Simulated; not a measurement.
Records of electronic-structure calculations.

```cif
data_alco3c
_symmetry_space_group_name_H-M 'Pm-3m'
_symmetry_Int_Tables_number 221
_cell_length_a 3.6782
_cell_length_b 3.6782
_cell_length_c 3.6782
_cell_angle_alpha 90.000
_cell_angle_beta 90.000
_cell_angle_gamma 90.000
_cell_volume 49.76
loop_
_atom_site_label
_atom_site_type_symbol
_atom_site_symmetry_multiplicity
_atom_site_Wyckoff_symbol
_atom_site_fract_x
_atom_site_fract_y
_atom_site_fract_z
_atom_site_occupancy
Al1 Al 1 a 0.00000 0.00000 0.00000 1
Co1 Co 3 c 0.00000 0.50000 0.50000 1
C1 C 1 b 0.50000 0.50000 0.50000 1
_calc_subject 'AlCo3C (Pm-3m): relaxing the cell for a phonon run'
_calc_method 'DFT PBEsol, scalar-relativistic, plane waves, PAW; PAW set soft_1'
_calc_program 'unnamed code'
_calc_settings_of_one_run 'cutoff 420 eV, 12×12×12 k-mesh, Methfessel-Paxton occupations, smearing width 0.2 eV, PAW set soft 1'
_calc_cost '4 runs, 16 s in all on 4 threads of Arm Neoverse V2, shared host (the runs of this entry)'
_calc_notes 'This run has no spin polarisation, although Co can carry a moment. The runs are without spin polarisation, although Co often carries a moment. The PAW files were made for PBE and serve the other functionals too.'
_calc_space_group_after_relaxation_within_0p01_a 'Pm-3m'
_calc_lattice_constant_a '3.678 Å'
_calc_lattice_constant_b '3.678 Å'
_calc_lattice_constant_c '3.678 Å'
_calc_volume_per_atom '9.95 Å³'
```

[Logs are printed without paths, hosts, clocks, repeated set-up lines and the standing remarks that a program may print on its own settings, such as how far it seeks lower states.]

[Hosts, paths, dates, database ids (printed as entryN), source tags and the programs' standing remarks are cut or masked in the printed files.]
